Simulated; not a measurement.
# H_i (6-fold void) (0) in a 96-atom cell of MgH2 (Pbcn), part 2 of 2

Wanted: the geometry of H_i (6-fold void) at charge 0 in MgH2 (Pbcn), and the states that it brings. We take a cell of 96 host atoms with 1 H put in.

Plane-wave PAW DFT, PBEsol; relaxation and single points of a defect supercell.

So far: The starting structure; Relaxation, PBEsol.

### 3. Single point on the relaxed structure

Level of this step: plane-wave PAW DFT, PBEsol; single point of a neutral defect supercell on the structure relaxed with PBEsol.

The relaxed structure is kept and the sampling changed to a 2×2×2 shifted mesh. This run also reports how far each state near the gap is spread, and the spin density at the nuclei.

The sampling is now a 2×2×2 shifted mesh.

File q0_M1.point/input.yaml:

```yaml
crystal:
  checkpoint: "../q0_M1.relax.run"
  host: checkpoint
basis:
  ecutwfc: 420
  xc_grid: 2
hamiltonian:
  xc: pbesol
kpoints:
  mp_grid: { grid: [2, 2, 2], shift: [0.5, 0.5, 0.5] }
magnetization:
  spin_polarized: true
  initial_magnetization: 1
  spin_locking: { lock_magnetization: hard }
scf:
  occupations: { method: fermi_dirac, width: 0.01 }
  max_iter: 100
output:
  forces: true
  eigenvalues: true
  charged_corrections:
    epsilon: [4.23, 4.33, 4.34]
    static_epsilon: [11.82, 11.4, 11.83]
    defect_position: [0.0, 0.43716, 0.375]
  eigenstates: { localisation: true }
  populations: true
  efg: {}
checkpoint:
  read: "../q0_M1.relax.run"
  write: "../q0_M1.point.run"
  compress: false
  write_wavefunctions: false
  write_every: 100000
```

On the command line:

```sh
$ dft run input.yaml --threads 4 --pin off --max-ram 7536MiB --backend cpu --events-out ev --progress --plain --runs-dir out
```

Numbers of over 12 decimals in the logs are rounded to 6 here.

The log of the run:

```text
[...]
crystal.checkpoint: the structure is that of <dir>, a `relax` run, at its step 4: its result, under pbesol at a charge of 0 e; 97 atoms read, 0 with a starting moment; crystal.structure_sha256 for this input is
[...]
Crystal: 97 atoms, lattice volume = 945.341 Å³
Basis set: ecut = 420 eV, 18469 PW (Γ), exchange–correlation on 120×150×144 points (8 copies of the dense FFT grid, shifted against one another)
Bands: 290, of which v1, the nominal top of the filled ones, is band 193 counted from 1 (192 counted from 0)
Symmetry: 1 space group operations
[...]
k-points: 4 of 8 (time reversal used)
[...]
Stability of the state it starts from, as read at its close in the collinear treatment: not read negative (Ritz values of 1 − χ₀K, real part plus size of imaginary part, from 0.99 to 1.4, by its mixing steps under no symmetry); [...]
Starting moments: Σ|m| = 1 μB on 97 of 97 sites; this step starts from the density that it was given
[...]
iter 1 solved again at ethr=3.97e-8 eV; its pass at ethr=3.10e-3 eV (dr2=1.53e-4 eV) is discarded
[...]
SCF iter   5: F=-62218.271923 eV  HF=-62218.271923 eV  |F-HF|=2.47e-10  |Δ(HF+E_count)|=   9.99e-9  Δρ=1.70e-7 (↑1.66e-7 ↓1.70e-7)  dr2=6.59e-10  dr2_m=3.73e-11  M=1.000 μB ∫|m|=1.058 μB  ethr=4.69e-12  ⟨swp⟩=2.8  Hψ=3898  notcnv=0
SCF 1 converged in 5 iterations: F = -62218.271923 eV  dr2 = 6.59e-10
[...]
SCF converged after 5 iterations
Magnetization: 1.0000 μB (193.0000 up, 192.0000 down)
Absolute magnetization: 1.0584 μB (∫|ρ↑−ρ↓|, with the PAW one-centre terms)
[...]
Per-site moments (μB) at R_I (Å): [(0.000246695, 0.788466), (0.00069163, 0.783971), (2.3172045322844457e-5, 0.784468), [... 94 left out ...]
Free energy (F): -62218.271923 eV
[...]
Internal energy: -62218.271923 eV  (E = F + TS)
E sigma→0 (E₀):  -62218.271923 eV
Fermi energy:    3.985086 (↑ 4.808334, ↓ 3.301085) eV
[...]
--- Forces (eV/Å), atoms counted from 1 ---
  atom   1  Mg    -0.00178483    -0.00372117     0.00437031
  atom   2  Mg    -0.00350304    -0.00048461    -0.00225661
  [... 3 atoms left out ...]
  atom   6  H     -0.00488651    -0.00534458    -0.00155890
  [... 13 atoms left out ...]
  atom  20  H      0.00871901     0.00704751     0.00047256
  [... 7 atoms left out ...]
  atom  28  Mg     0.00073798     0.01174015     0.00259091
  [... 7 atoms left out ...]
  atom  36  H      0.00140000     0.00744055     0.00001963
  [... 12 atoms left out ...]
  atom  49  Mg    -0.00460092    -0.01322297    -0.00943451
  [... 3 atoms left out ...]
  atom  53  H     -0.00202006    -0.00068469     0.00385852
  [... 1 atom left out ...]
  atom  55  H      0.00062198     0.00238605    -0.00148700
  [... 25 atoms left out ...]
  atom  81  H      0.00463093     0.00009519     0.00489598
  [... 15 atoms left out ...]
  atom  97  H      0.00508418    -0.00452220    -0.00081457
  max |Σ_I F_I| component: 4.00e-6 eV/Å
--- PAW observables at the nuclei: V_zz in 10²¹ V/m², potentials from the cell's mean, atoms counted from 1 ---
  atom   1  Mg V_zz =    -0.287232   η = 0.5617   by run symmetry: allowed
            electrostatic potential = -1097.199747 V   contact ρ = 7762.712961 e/Å³   contact ρ_s (e/Å³): all electrons -0.019129, valence -0.019030
  [... 8 lines on atoms farther from the defect left out ...]
  atom   6  H  V_zz =    -0.506185   η = 0.6780   by run symmetry: allowed
[...]
atom  20  H  V_zz =    -0.540137   η = 0.7176   by run symmetry: allowed
[...]
atom  28  Mg V_zz =    -0.268210   η = 0.4696   by run symmetry: allowed
[...]
atom  36  H  V_zz =    -0.517497   η = 0.6777   by run symmetry: allowed
[...]
atom  49  Mg V_zz =    -0.278346   η = 0.5195   by run symmetry: allowed
[...]
atom  53  H  V_zz =    -0.542249   η = 0.7126   by run symmetry: allowed
[...]
atom  55  H  V_zz =    -0.504675   η = 0.6632   by run symmetry: allowed
[...]
atom  81  H  V_zz =    -0.520950   η = 0.6801   by run symmetry: allowed
[...]
atom  97  H  V_zz =    -0.196802   η = 0.1319   by run symmetry: allowed
[...]
--- Band table (eV; the first three rows and the last of 8) ---
[...]
[... further k-points left out ...]
--- Löwdin populations: 97 sites ---
  site symbol       q [e]    m [muB]
     0     Mg      8.5633    -0.0016
     1     Mg      8.5712     0.0013
  [... 3 atoms left out ...]
     5      H      1.6503     0.0203
  [... 13 atoms left out ...]
    19      H      1.6472     0.0284
  [... 7 atoms left out ...]
    27     Mg      8.5547    -0.0034
  [... 7 atoms left out ...]
    35      H      1.6088     0.0732
  [... 12 atoms left out ...]
    48     Mg      8.5629    -0.0019
  [... 3 atoms left out ...]
    52      H      1.6461     0.0306
  [... 1 atom left out ...]
    54      H      1.6498     0.0210
  [... 25 atoms left out ...]
    80      H      1.6084     0.0747
  [... 15 atoms left out ...]
    96      H      1.2716     0.5792
  spilling = 0.007407 (of n_electrons = 385.000000)
```

Elapsed: 2.9 min, on 4 threads of Arm Neoverse V1, shared host; peak memory 5.2 GiB; 11 min of CPU time.

Under PBEsol at a 2×2×2 shifted mesh the largest force component on this structure is 0.01 eV/Å.

States next to the filling edge at the first k-point, on the run's own zero (eigenstates.tsv). The participation number counts the atoms that a state is spread over, of 97; bands count from 0.

```csv
spin,band,energy (eV),occupation,participation,largest share on,share
down,186,1.858,1.00,65.3,H94,0.03
down,187,1.908,1.00,59.4,H93,0.03
down,188,1.967,1.00,74.0,H18,0.02
down,189,2.011,1.00,61.0,H7,0.03
down,190,2.062,1.00,74.4,H67,0.02
down,191,2.098,1.00,73.3,H5,0.02
down,192,4.497,0.00,6.1,H97,0.38
down,193,6.183,0.00,92.1,Mg76,0.02
down,194,6.381,0.00,89.8,H29,0.02
down,195,6.520,0.00,91.2,H12,0.02
down,196,6.666,0.00,86.6,H24,0.02
up,187,1.888,1.00,57.6,H32,0.03
up,188,1.950,1.00,70.9,H57,0.02
up,189,1.997,1.00,60.0,H94,0.03
up,190,2.043,1.00,63.1,H19,0.03
up,191,2.081,1.00,65.6,H48,0.02
up,192,3.442,1.00,7.4,H97,0.32
up,193,6.168,0.00,92.8,Mg76,0.02
up,194,6.364,0.00,90.9,H5,0.02
up,195,6.504,0.00,91.9,H12,0.02
up,196,6.653,0.00,87.3,H24,0.02
up,197,6.698,0.00,92.4,H46,0.02
```

Under PBEsol at the first k-point of a 2×2×2 shifted mesh, the highest filled state is spin up, spread over 7 of 97 atoms, and the lowest empty one, 1.06 eV above it, is spin down, spread over 6 of 97 atoms.

Löwdin populations of the atoms near the centre, and their excess over far atoms of the same element, which can also hold differences between inequivalent host sites (the log counts sites from 0):

```csv
atom,distance from the centre (Å),electrons,excess
H97,0.28,1.272,-0.398
H36,2.01,1.609,-0.061
H81,2.01,1.608,-0.061
H55,2.04,1.650,-0.020
H6,2.04,1.650,-0.020
H20,2.09,1.647,-0.023
H53,2.10,1.646,-0.024
Mg49,2.23,8.563,-0.009
```

The largest moments in the atoms' spheres: H97 0.38, H81 0.06, H36 0.06, H53 0.03, H20 0.02, H55 0.02 μB.

Contact couplings A = (2/3) μ0 ge μB gN μN ρs / (2S h), for each element's most abundant magnetic isotope:

```csv
atom,isotope,distance from the centre (Å),contact spin density (e/Å³),A (MHz)
H97,1H,0.28,1.39,919.3
H81,1H,2.01,0.188,124.4
H36,1H,2.01,0.184,121.7
H53,1H,2.10,0.0832,55.1
H20,1H,2.09,0.0776,51.4
H55,1H,2.04,0.0615,40.7
H6,1H,2.04,0.0599,39.7
H5,1H,3.65,0.0174,11.5
H68,1H,3.64,0.0172,11.4
H84,1H,3.58,0.0154,10.2
```

### 4. Outcome

```yaml
charge: 0
total_moment: 1.00 μB, locked in the input
energy_gained_in_the_first_finished_relaxation_of_this_state_as_set_up: 0.66 eV, from the start as set up
largest_displacement_from_the_places_given_at_the_start: 0.28 Å
neighbours_of_h97: H 1.84, H 1.84, H 2.09, H 2.11, Mg 2.17, H 2.25, H 2.25, Mg 2.26, Mg 2.29 Å
highest_filled_state_at_the_first_k_point: spin up, spread over 7 of 97 atoms
lowest_empty_state_at_the_first_k_point: 1.06 eV above it, spin down, spread over 6 of 97 atoms
largest_moment_in_an_atom_s_sphere: 0.38 μB on H97
largest_contact_hyperfine_coupling: 919 MHz (1H, H97)
```

What this shows: At charge 0 the cell relaxes by 0.66 eV from its start (a figure that depends in part on that start) in its first finished relaxation; after the last one (PBEsol) atoms stand up to 0.28 Å from the places given at the start; at the first k-point the highest filled state is spread over 7 of 97 atoms and the lowest empty one lies 1.06 eV above it. The energy fell by 0.664 eV from the randomly displaced start; against the sites as typed, H97 ends farthest off, by 0.28 Å, once the mean shift is taken out. Limits: the images are only 9.0 Å apart; PBEsol makes the gap too small and tends to spread out bound carriers.

[Logs are printed without paths, hosts, clocks, repeated set-up lines and the standing remarks that a program may print on its own settings, such as how far it seeks lower states.]

[Hosts, paths, dates, database ids (printed as entryN), source tags and the programs' standing remarks are cut or masked in the printed files.]

[A defect's name tells the site on which it was built; relaxed atoms can leave that site.]

[For some hosts the program warned that the k-mesh of the response run may be too coarse for force constants and the static dielectric constant; such warnings are not shown here.]
